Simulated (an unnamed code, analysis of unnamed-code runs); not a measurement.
# Charge-transition level of substitutional N in diamond (HSE06 on PBE structures), part 2 of 2

Subject: substitutional N in diamond. Wanted: its charge-transition level, in one set-up (HSE06 on PBE structures, 64-site cell, PBE lattice, 420 eV, k: 2x2x2 shifted 0.5 0.5 0.5 then the zone centre alone, started with the impurity moved along one bond). The model is a cell of 64 host atoms with 1 C taken out and 1 N put in. The level is the Fermi energy at which two charge states have equal formation energy, after a correction for the images of the charge. Exact exchange opens the gap, stiffens bonds and lessens the self-interaction error, at many times the cost.

unnamed code; HSE06 on PBE structures, 64-site cell, PBE lattice, 420 eV, k: 2x2x2 shifted 0.5 0.5 0.5 then the zone centre alone, started with the impurity moved along one bond.

So far: Set-up; Relaxation, charge +1.

**3. Single point, charge +1**

The relaxed structure is kept, and the final numbers are taken at the final level and k-points.

This step: plane-wave PAW DFT, HSE06; single point of a defect supercell on the structure relaxed with PBE.

Input file point0/input.yaml:

```yaml
crystal:
  lattice:
    - [7.14316351, 0.0, 0.0]
    - [0.0, 7.14316351, 0.0]
    - [0.0, 0.0, 7.14316351]
  atoms:
    - { symbol: C, position: [0.000783376, 6.919e-05, 0.250110683] }
    - { symbol: C, position: [0.000783134, 0.249579114, 0.000600203] }
    - { symbol: C, position: [0.250294072, 7.0419e-05, 0.00060099] }
    - { symbol: C, position: [0.249488737, 0.248773643, 0.249304878] }
    - { symbol: C, position: [0.125875241, 0.125161102, 0.376454057] }
    - { symbol: C, position: [0.125875551, 0.375922024, 0.125691938] }
    - { symbol: C, position: [0.376638879, 0.125160722, 0.125692516] }
    - { symbol: "N", position: [0.375722446, 0.375006351, 0.375538477] }
    - { symbol: C, position: [0.0006179, -9.7032e-05, 0.750646566] }
    - { symbol: C, position: [0.000427905, 0.250004374, 0.500544264] }
    - { symbol: C, position: [0.250719217, -0.00028636, 0.500544976] }
    - { symbol: C, position: [0.250719286, 0.25000414, 0.750834107] }
    - { symbol: C, position: [0.125591983, 0.124877387, 0.875543005] }
    - { symbol: C, position: [0.125878961, 0.374095765, 0.625385256] }
    - { symbol: C, position: [0.374811925, 0.125162297, 0.625386979] }
    - { symbol: C, position: [0.37572359, 0.375008595, 0.875539862] }
    - { symbol: C, position: [0.000427551, 0.500012656, 0.250535968] }
    - { symbol: C, position: [0.000617991, 0.75011509, 0.000433978] }
    - { symbol: C, position: [0.25071911, 0.500013588, 0.000244519] }
    - { symbol: C, position: [0.25071899, 0.750304285, 0.250535906] }
    - { symbol: C, position: [0.125877343, 0.624855667, 0.374626994] }
    - { symbol: C, position: [0.125592226, 0.875012844, 0.125408844] }
    - { symbol: C, position: [0.374811189, 0.624855711, 0.125694477] }
    - { symbol: C, position: [0.375723616, 0.875008377, 0.375541053] }
    - { symbol: C, position: [0.000785581, 0.500438294, 0.750478315] }
    - { symbol: C, position: [0.000786038, 0.74994789, 0.500970697] }
    - { symbol: C, position: [0.249493801, 0.501242111, 0.501771815] }
    - { symbol: C, position: [0.250294566, 0.74994668, 0.750477584] }
    - { symbol: C, position: [0.125593109, 0.625139918, 0.875536328] }
    - { symbol: C, position: [0.125593728, 0.875005652, 0.625671102] }
    - { symbol: C, position: [0.376639539, 0.624855336, 0.625386503] }
[... 27 lines left out ...]
    - { symbol: C, position: [0.751019577, 0.500013731, 0.500545789] }
    - { symbol: C, position: [0.750831045, 0.750114645, 0.750646571] }
    - { symbol: C, position: [0.625855428, 0.625140688, 0.875544057] }
    - { symbol: C, position: [0.625856008, 0.875013298, 0.625671673] }
    - { symbol: C, position: [0.875728989, 0.625139894, 0.625671933] }
    - { symbol: C, position: [0.875723962, 0.875009502, 0.875541455] }
  host:
    repeats: [2, 2, 2]
    atoms:
      - { symbol: C, position: [0.0, 0.0, 0.5] }
      - { symbol: C, position: [0.0, 0.5, 0.0] }
      # ... 6 more atoms of the perfect host
total_charge: 1
basis:
  ecutwfc: 420
  xc_grid: 2
hamiltonian:
  xc: hse06
kpoints:
  mp_grid: { grid: [1, 1, 1] }
scf:
  occupations: { method: fermi_dirac, width: 0.01 }
  max_iter: 120
output:
  forces: true
  charged_corrections:
    epsilon: 5.85
    static_epsilon: 5.85
    defect_position: [0.375, 0.375, 0.375]
  eigenvalues: true
checkpoint:
  read: "../relax0.run"
  write: "../point0.run"
  compress: false
  write_wavefunctions: true
  write_every: 100000
```

Run with:

```
$ dft run input.yaml --threads 2 --pin off --max-ram 3768MiB --backend cpu --events-out ev --progress --plain --runs-dir out
```

Numbers of over 12 decimals in the logs are rounded to 6 here.

Log:

```text
[...]
Warning: the atoms were moved onto the symmetric positions of the space group found under crystal.symmetry.tolerance 1.0e-5 (fractional; [...]
Warning: checkpoint.read: the run can stay near the saved state's solution: 64 site(s) moved relative to the saved geometry (max |Δs| = 9.911e-6 fractional); [...]
Warning: checkpoint.read: hamiltonian.xc differs: saved pbe, current hse06; the SCF iterates under this deck's functional from the saved state
exact exchange: scf.exx.singularity resolves to wigner_seitz, which cuts the screened interaction at the faces of the exchange supercell's Wigner-Seitz cell, so that each pair interacts once, at the shortest of its separations (the periodic images that this [...]
[...]
Crystal: 64 atoms, lattice volume = 364.478 Å³
Basis set: ecut = 420 eV, 7123 PW (Γ), exchange–correlation on 96×96×96 points (8 copies of the dense FFT grid, shifted against one another)
[...]
--- Forces (eV/Å), atoms counted from 1 ---
  atom   1  C      0.00839229     0.00839229     0.00862633
  atom   2  C      0.00839229     0.00862633     0.00839229
  [... 1 atom left out ...]
  atom   4  C      0.11530485     0.11530485     0.11530485
  atom   5  C     -0.00779789    -0.00779789     0.01543577
  atom   6  C     -0.00779789     0.01543577    -0.00779789
  atom   7  C      0.01543577    -0.00779789    -0.00779789
  atom   8  N      0.00000000     0.00000000     0.00000000
  [... 12 atoms left out ...]
  atom  21  C     -0.00779789     0.00779789    -0.01543577
  [... 1 atom left out ...]
  atom  23  C     -0.01543577     0.00779789    -0.00779789
  [... 3 atoms left out ...]
  atom  27  C      0.11530485    -0.11530485    -0.11530485
  [... 14 atoms left out ...]
  atom  42  C     -0.11530485     0.11530485    -0.11530485
  [... 6 atoms left out ...]
  atom  49  C     -0.11530485    -0.11530485     0.11530485
  [... 15 atoms left out ...]
  max |Σ_I F_I| component: 2.26e-17 eV/Å
--- Charged-cell corrections in eV (Makov–Payne, q = +1.000 e, ε = 5.850) ---
[...]
E_corr1          = +0.488855  (monopole, q²α_M/2εL)
[...]
--- Band table (eV) ---
[...]
[key lines of the parts left out:]
Free energy (F): -16196.140683 eV
Fermi energy:    14.959028 eV
```

The job ended after 65 s (2 threads of Arm Neoverse V1, shared host; peak memory 1 GiB; 2.1 min of CPU time).

Read from the output:

```
free energy : -16196.1407 eV
```

The other runs of this kind differ in structure, charge or spin alone:

| run | outcome | energy less the first (eV) | moment (μB) | time |
| --- | --- | --- | --- | --- |
| single point, charge +1 | converged | 0.0000 | 0.00 | 65 s |
| single point, charge 0 | converged | 16.1646 | 1.00 | 2.2 min |

**4. Charge-transition levels**

A charged cell feels its images and has its own zero of potential; this step corrects both and places the level between the host's band edges.

This step: place-levels on HSE06 runs: charge-transition levels with image-charge correction and potential alignment at the atomic sites.

Input file levels.yaml:

```yaml
host:
  run: host.point.run
states: [point0.run, point1.run]
geometry_from:
  point0.run: relax0.run
  point1.run: relax1.run
```

Run with:

```
$ dft place-levels levels.yaml -- --threads 2 --pin off --max-ram 3768MiB
```

Log:

```text
(+1/0) 3.116 eV above the valence edge, 2.230 eV under the conduction edge
  edges by hse06, gap 5.346 eV; the host is sampled to repeats of 7.14 Å
  the defect's cells are sampled to repeats of 7.14 Å, like sampling
  charge +1: -16195.6997 eV with its correction of +0.441 eV, at epsilon 5.85, aligned at sites: -0.0479 eV, mean over 35 atomic sites at or beyond 3.57 Å from the defect at [0.3750, 0.3750, 0.3750], with +0.000000 for the charge's moments and without [...]
  charge 0: +0.000 eV for its dipole among its images, +0.005 omitted
  of the host: a hybrid's levels can ripple along a path where its exchange mesh is coarse, and an extremum then takes the crest, of which none of its warnings tells: converge the edges in the exchange mesh (kpoints.mp_grid)
  of states[0] (point0.run): how wide its charge is, is not read beside other atoms or cores, and a band state would take no correction. [...]
  of states[1] (point1.run): its only k-point is the zone centre, where a defect's energies can be off by tenths of an eV or more: see "From the zone centre to a mesh" in the quickstart; stability_check_not_made
```

Wall time 0.17 s (2 threads).

Numbers from this step:

- gap: 5.346 eV

**5. Summary of results**

```yaml
static_dielectric_constant_used: 5.8
band_gap_of_the_host: 5.35 eV
plus_1_over_0_level_below_the_conduction_band_bottom: 2.23 eV
time_of_the_whole_chain: 11 min on 2 threads
```

(+1/0) level below the conduction-band bottom: computed 2.23 eV, measured 1.7 eV; 0.53 eV deeper than the measurement. The level is counted in a gap of 5.35 eV, and the correction is screened by a dielectric constant of 5.8 from a linear-response run on the host (PBE). Limits: the zone centre alone is a coarse sampling for this cell; the structure comes from another functional than the final numbers; the periodic copies of the defect are only 7.1 Å apart.

[Logs are printed without paths, hosts, clocks, repeated set-up lines and the standing remarks that a program may print on its own settings, such as how far it seeks lower states.]

[Hosts, paths, dates, database ids (printed as entryN), source tags and the programs' standing remarks are cut or masked in the printed files.]

[For some hosts the program warned that the k-mesh of the response run may be too coarse for force constants and the static dielectric constant; such warnings are not shown here.]
